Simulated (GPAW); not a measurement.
# Near-edge structure at the O K edge of IrO2 (Pa-3), part 2 of 2

Aim: the dependence of the O K near-edge features of IrO2 (Pa-3) on volume.

GPAW 26.7.0; X-ray absorption from dipole matrix elements to empty bands, plane-wave PAW LDA.

So far. Step 10 (Spectrum with XCH, O atom 5): The scaled spectrum changes by 12 % r.m.s. The highest intensity below 16 eV goes from 3.1 eV (2.98) to 2.9 eV (2.99).

### 12. Spectrum with XCH, O atom 5

Changed against the first core-hole run: volume scale from 1 to 1.06.

File xas.py:

```python
import numpy as np
from ase import Atoms
from ase.parallel import parprint, paropen
from gpaw import GPAW, PW, FermiDirac, Mixer, MixerDif, setup_paths
from gpaw.test import gen
setup_paths.insert(0, '.')
gen('O', name='fch1s', xcname='LDA', corehole=(1, 0, 1), write_xml=True)
from gpaw.mpi import world
world.barrier()

atoms = Atoms('Ir4O8',
    cell=[[4.99954359, 0, 0],
     [0, 4.99954359, 0],
     [0, 0, 4.99954359]],
    scaled_positions=[[0, 0, 0],
     [0, 0.5, 0.5],
     [0.5, 0, 0.5],
     [0.5, 0.5, 0],
     [0.34986536, 0.34986536, 0.34986536],
     [0.65013464, 0.84986536, 0.15013464],
     [0.15013464, 0.65013464, 0.84986536],
     [0.84986536, 0.15013464, 0.65013464],
     [0.65013464, 0.65013464, 0.65013464],
     [0.34986536, 0.15013464, 0.84986536],
     [0.84986536, 0.34986536, 0.15013464],
     [0.15013464, 0.84986536, 0.34986536]],
    pbc=True)
atoms.calc = calc = GPAW(legacy_gpaw=True, mode=PW(500, force_complex_dtype=True), xc='LDA', setups={4: 'fch1s'},
    kpts={'size': (5, 5, 5), 'gamma': True}, occupations=FermiDirac(0.1),
    charge=-1, mixer=Mixer(0.1, 5, 50), maxiter=150,
    convergence={'density': 0.0001, 'eigenstates': 1e-6}, txt='scf.txt')
energy = atoms.get_potential_energy() + calc.get_reference_energy()
ef = calc.get_fermi_level()
out = dict(energy=energy, fermi=ef, forces=atoms.get_forces().tolist())
parprint(f'all-electron energy {energy:.4f} eV, Fermi level {ef:.4f} eV')
ev = np.array([[calc.get_eigenvalues(k, s) for k in range(len(calc.get_ibz_k_points()))] for s in range(calc.get_number_of_spins())])
out['homo'], out['lumo'], out['counts'] = ev[ev < ef].max(), ev[ev > ef].min(), sorted(set((ev < ef).sum((0, 2)).tolist()))
out['filled'] = (ev[:, 0] < ef).sum(1).tolist()

from ase.units import Ha
from gpaw.xas import dipole_matrix_elements
nb = int(calc.get_number_of_electrons() / 2) + 97
top, nb = nb, nb + 8 + nb // 12
nscf = calc.fixed_density(kpts={'size': (7, 7, 7), 'gamma': True}, nbands=nb,
    convergence={'bands': top, 'eigenstates': 5e-3}, maxiter=60, txt='nscf.txt')
cell = atoms.cell.array
ops = [cell.T @ U.T @ np.linalg.inv(cell.T) for U in nscf.wfs.kd.symmetry.op_scc]
E = np.arange(-6, 34, 0.1)
fwhm = np.interp(E, [4, 25], [0.9, 3.5])
Y, X, zero, highest = 0, 0, 1e9, 1e9
for spin in range(nscf.get_number_of_spins()):
    wfs = nscf.wfs
    mine = wfs.bd.get_slice()  # this rank's bands
    A = dipole_matrix_elements(wfs.setups[4])
    eps = np.zeros((wfs.kd.nibzkpts, nb))
    d = np.zeros((3, A.shape[1], wfs.kd.nibzkpts, nb), complex)
    for kpt in wfs.kpt_u:
        if kpt.s == spin and 4 in kpt.P_ani:
            eps[kpt.k, mine] = kpt.eps_n * Ha
            d[:, :, kpt.k, mine] = (kpt.weight * wfs.nspins / 2) ** 0.5 * np.inner(A, kpt.P_ani[4])
    world.sum(eps)
    world.sum(d)
    T = np.einsum('amkn,bmkn->abkn', d, d.conj()).real
    T = sum(np.einsum('ai,ijkn,bj->abkn', R, T, R) for R in ops) / len(ops)
    empty = eps > ef
    zero, highest = min(zero, eps[empty].min()), min(highest, eps[:, top - 1].min())
    lines = [(eps, T, empty)] if spin == 0 else lines + [(eps, T, empty)]
for eps, T, empty in lines:
    f = np.einsum('aakn->akn', T).reshape(3, -1)
    x = eps.ravel() - zero
    w = np.interp(x, E, fwhm) / 2.35482
    g = np.exp(-0.5 * ((E[:, None] - x) / w) ** 2) / (w * (2 * np.pi) ** 0.5)
    Y = Y + (f * empty.ravel()) @ g.T
    X = X + (f * ~empty.ravel()) @ g.T
out.update(E=E.round(2).tolist(), xas=Y.tolist(), xes=X.tolist(), zero=zero, valid=highest - zero, nk=len(eps), nb=nb)
for i in range(0, len(E), 10):
    parprint(f'{E[i]:7.2f}', *(f'{v:10.3e}' for v in Y[:, i]))
import json
with paropen('out.json', 'w') as f:
    json.dump(out, f)
```

Command:

```
$ OMP_NUM_THREADS=1 mpirun -n 4 gpaw python xas.py
```

It took 97 s on 4 MPI ranks of Intel Xeon 6975P-C (Granite Rapids), shared host; peak memory 0.51 GiB; 6.5 min of CPU time.

```
E (eV)  first run  this run
  -2.0       0.00      0.00
  -1.0       0.00      0.00
   0.0       0.09      0.14
   1.0       1.33      1.96
   2.0       1.51      1.53
   3.0       2.95      2.80
   4.0       0.75      0.25
   5.0       0.06      0.10
   6.0       0.19      0.31
   7.0       0.56      0.86
   8.0       1.32      1.58
   9.0       1.78      1.54
  10.0       1.58      1.42
  11.0       1.14      1.01
  12.0       0.95      0.99
  13.0       1.11      1.16
  14.0       1.09      1.07
  15.0       0.84      0.78
  16.0       0.67      0.69
  17.0       0.69      0.68
  18.0       0.62      0.54
  19.0       0.46      0.42
  20.0       0.41      0.45
  21.0       0.47      0.55
  22.0       0.59      0.67
  23.0       0.68      0.70
  24.0       0.67      0.65
  25.0       0.61      0.60
  26.0       0.58      0.62
  27.0       0.62      0.69
  28.0       0.69      0.77
  29.0       0.77      0.81
  30.0       0.80      0.82
  31.0       0.82      0.87
  32.0       0.86      0.95
```

The scaled spectrum changes by 22 % r.m.s. A shift of -0.2 eV leaves 9 %. The highest intensity below 16 eV goes from 3.1 eV (2.98) to 2.8 eV (3.00).

The photon energy of the zero moves by -0.23 eV.

### 13. The volumes side by side

```
volume  nearest distance (Å)  shift of the zero (eV)  maximum 1 (eV above own zero)  maximum 2 (eV above own zero)  maximum 3 (eV above own zero)  maximum 4 (eV above own zero)
  0.94                 1.966                   +0.25                            1.8                            3.4                            9.6                           13.6
  0.97                 1.986                   +0.12                            1.6                            3.2                            9.3                           13.5
     1                 2.007                   +0.00                            1.5                            3.1                            9.0                           13.4
  1.03                 2.027                   -0.11                            1.3                            2.9                            8.7                           13.3
  1.06                 2.046                   -0.23                            1.2                            2.8                            8.4                           13.2
```

The curves, each shifted by its zero's change so that they share one photon-energy axis, counted from the zero at V × 1:

```
E (eV)  V × 0.94  V × 0.97  V × 1  V × 1.03  V × 1.06
  -2.0      0.00      0.00   0.00      0.00      0.00
  -1.0      0.00      0.00   0.00      0.00      0.01
   0.0      0.05      0.07   0.09      0.15      0.30
   1.0      0.25      0.66   1.33      1.94      2.15
   2.0      2.14      1.89   1.51      1.51      1.93
   3.0      1.82      2.47   2.95      2.83      2.18
   4.0      2.47      1.57   0.75      0.29      0.11
   5.0      0.20      0.07   0.06      0.09      0.13
   6.0      0.08      0.13   0.19      0.28      0.39
   7.0      0.27      0.39   0.56      0.78      1.04
   8.0      0.76      1.03   1.32      1.54      1.65
   9.0      1.60      1.77   1.78      1.66      1.50
  10.0      1.90      1.75   1.58      1.46      1.35
  11.0      1.46      1.29   1.14      1.02      0.95
  12.0      1.02      0.96   0.95      0.98      1.04
  13.0      1.03      1.06   1.11      1.14      1.17
  14.0      1.10      1.10   1.09      1.06      1.01
  15.0      0.95      0.90   0.84      0.78      0.74
  16.0      0.70      0.67   0.67      0.68      0.69
  17.0      0.65      0.68   0.69      0.69      0.66
  18.0      0.69      0.67   0.62      0.56      0.50
  19.0      0.58      0.51   0.46      0.43      0.42
  20.0      0.43      0.41   0.41      0.43      0.47
  21.0      0.40      0.43   0.47      0.52      0.58
  22.0      0.47      0.52   0.59      0.64      0.69
  23.0      0.58      0.63   0.68      0.70      0.70
  24.0      0.66      0.67   0.67      0.65      0.63
  25.0      0.65      0.63   0.61      0.59      0.59
  26.0      0.59      0.58   0.58      0.60      0.63
  27.0      0.56      0.58   0.62      0.66      0.71
  28.0      0.59      0.64   0.69      0.74      0.78
  29.0      0.66      0.72   0.77      0.80      0.81
  30.0      0.74      0.78   0.80      0.81      0.83
  31.0      0.79      0.80   0.82      0.84      0.88
  32.0      0.81      0.83   0.86      0.92      0.97
```

### 14. Outcome

```yaml
absorber_and_edge: O K, atom 5 of the ground-state input (counted from 1)
surroundings: 3 Ir at 2.01 Å (trigonal planar, site symmetry 3)
highest_intensity_below_16_ev: 3.1 eV above the zero, height 2.98
photon_energy_of_the_zero_with_the_added_terms: 525.6 eV (raw 534.4 eV; LDA puts this hole about 4 eV below PBE, itself good to a few eV)
```

In words: From V × 0.94 to V × 1.06 the nearest distance grows by 0.080 Å and the zero moves by -0.47 eV. Above their own zero, the maxima move from 1.8 to 1.2 eV, from 3.4 to 2.8 eV, from 9.6 to 8.4 eV and from 13.6 to 13.2 eV. The O K edge of atom 5, with 3 Ir at 2.01 Å (trigonal planar, site symmetry 3), has its highest intensity of the first 16 eV at 3.1 eV above the zero, near 529 eV in photon energy (LDA puts this hole about 4 eV below PBE, itself good to a few eV), 3.0 times the mean level of the first 20 eV (Gaussian full width 0.9 eV up to 4 eV, rising linearly to 3.5 eV at 25 eV). The unit cell's mesh shows no gap over 0.35 eV. That is right for a metallic compound; for a small-gap or correlated insulator it would be the fault of the functional or of the assumed magnetic order, and the hole would be screened too well. The holes are only 4.9 Å apart, so the shape is probably not converged with cell size; no larger cell was run here. Lifetime broadening is put in by hand, and intensities beyond about 20 eV depend on it and on the partial waves; weight that the partial waves miss at high energy is lost. The structure is a computed Materials Project entry and may be a hypothetical form.

[Logs are printed without paths, hosts, clocks, repeated set-up lines and the standing remarks that a program may print on its own settings, such as how far it seeks lower states.]

[Hosts, paths, dates, database ids (printed as entryN), source tags and the programs' standing remarks are cut or masked in the printed files.]

[Lists of maxima count a maximum above −3 eV only where it reaches 4 % of the highest in the window and stands out from its surroundings by 2 % of it (1.5 % where it reaches 55 %); shoulders and weaker maxima are passed over, and of the rest the first, up to two pre-edge ones and the few strongest are named.]
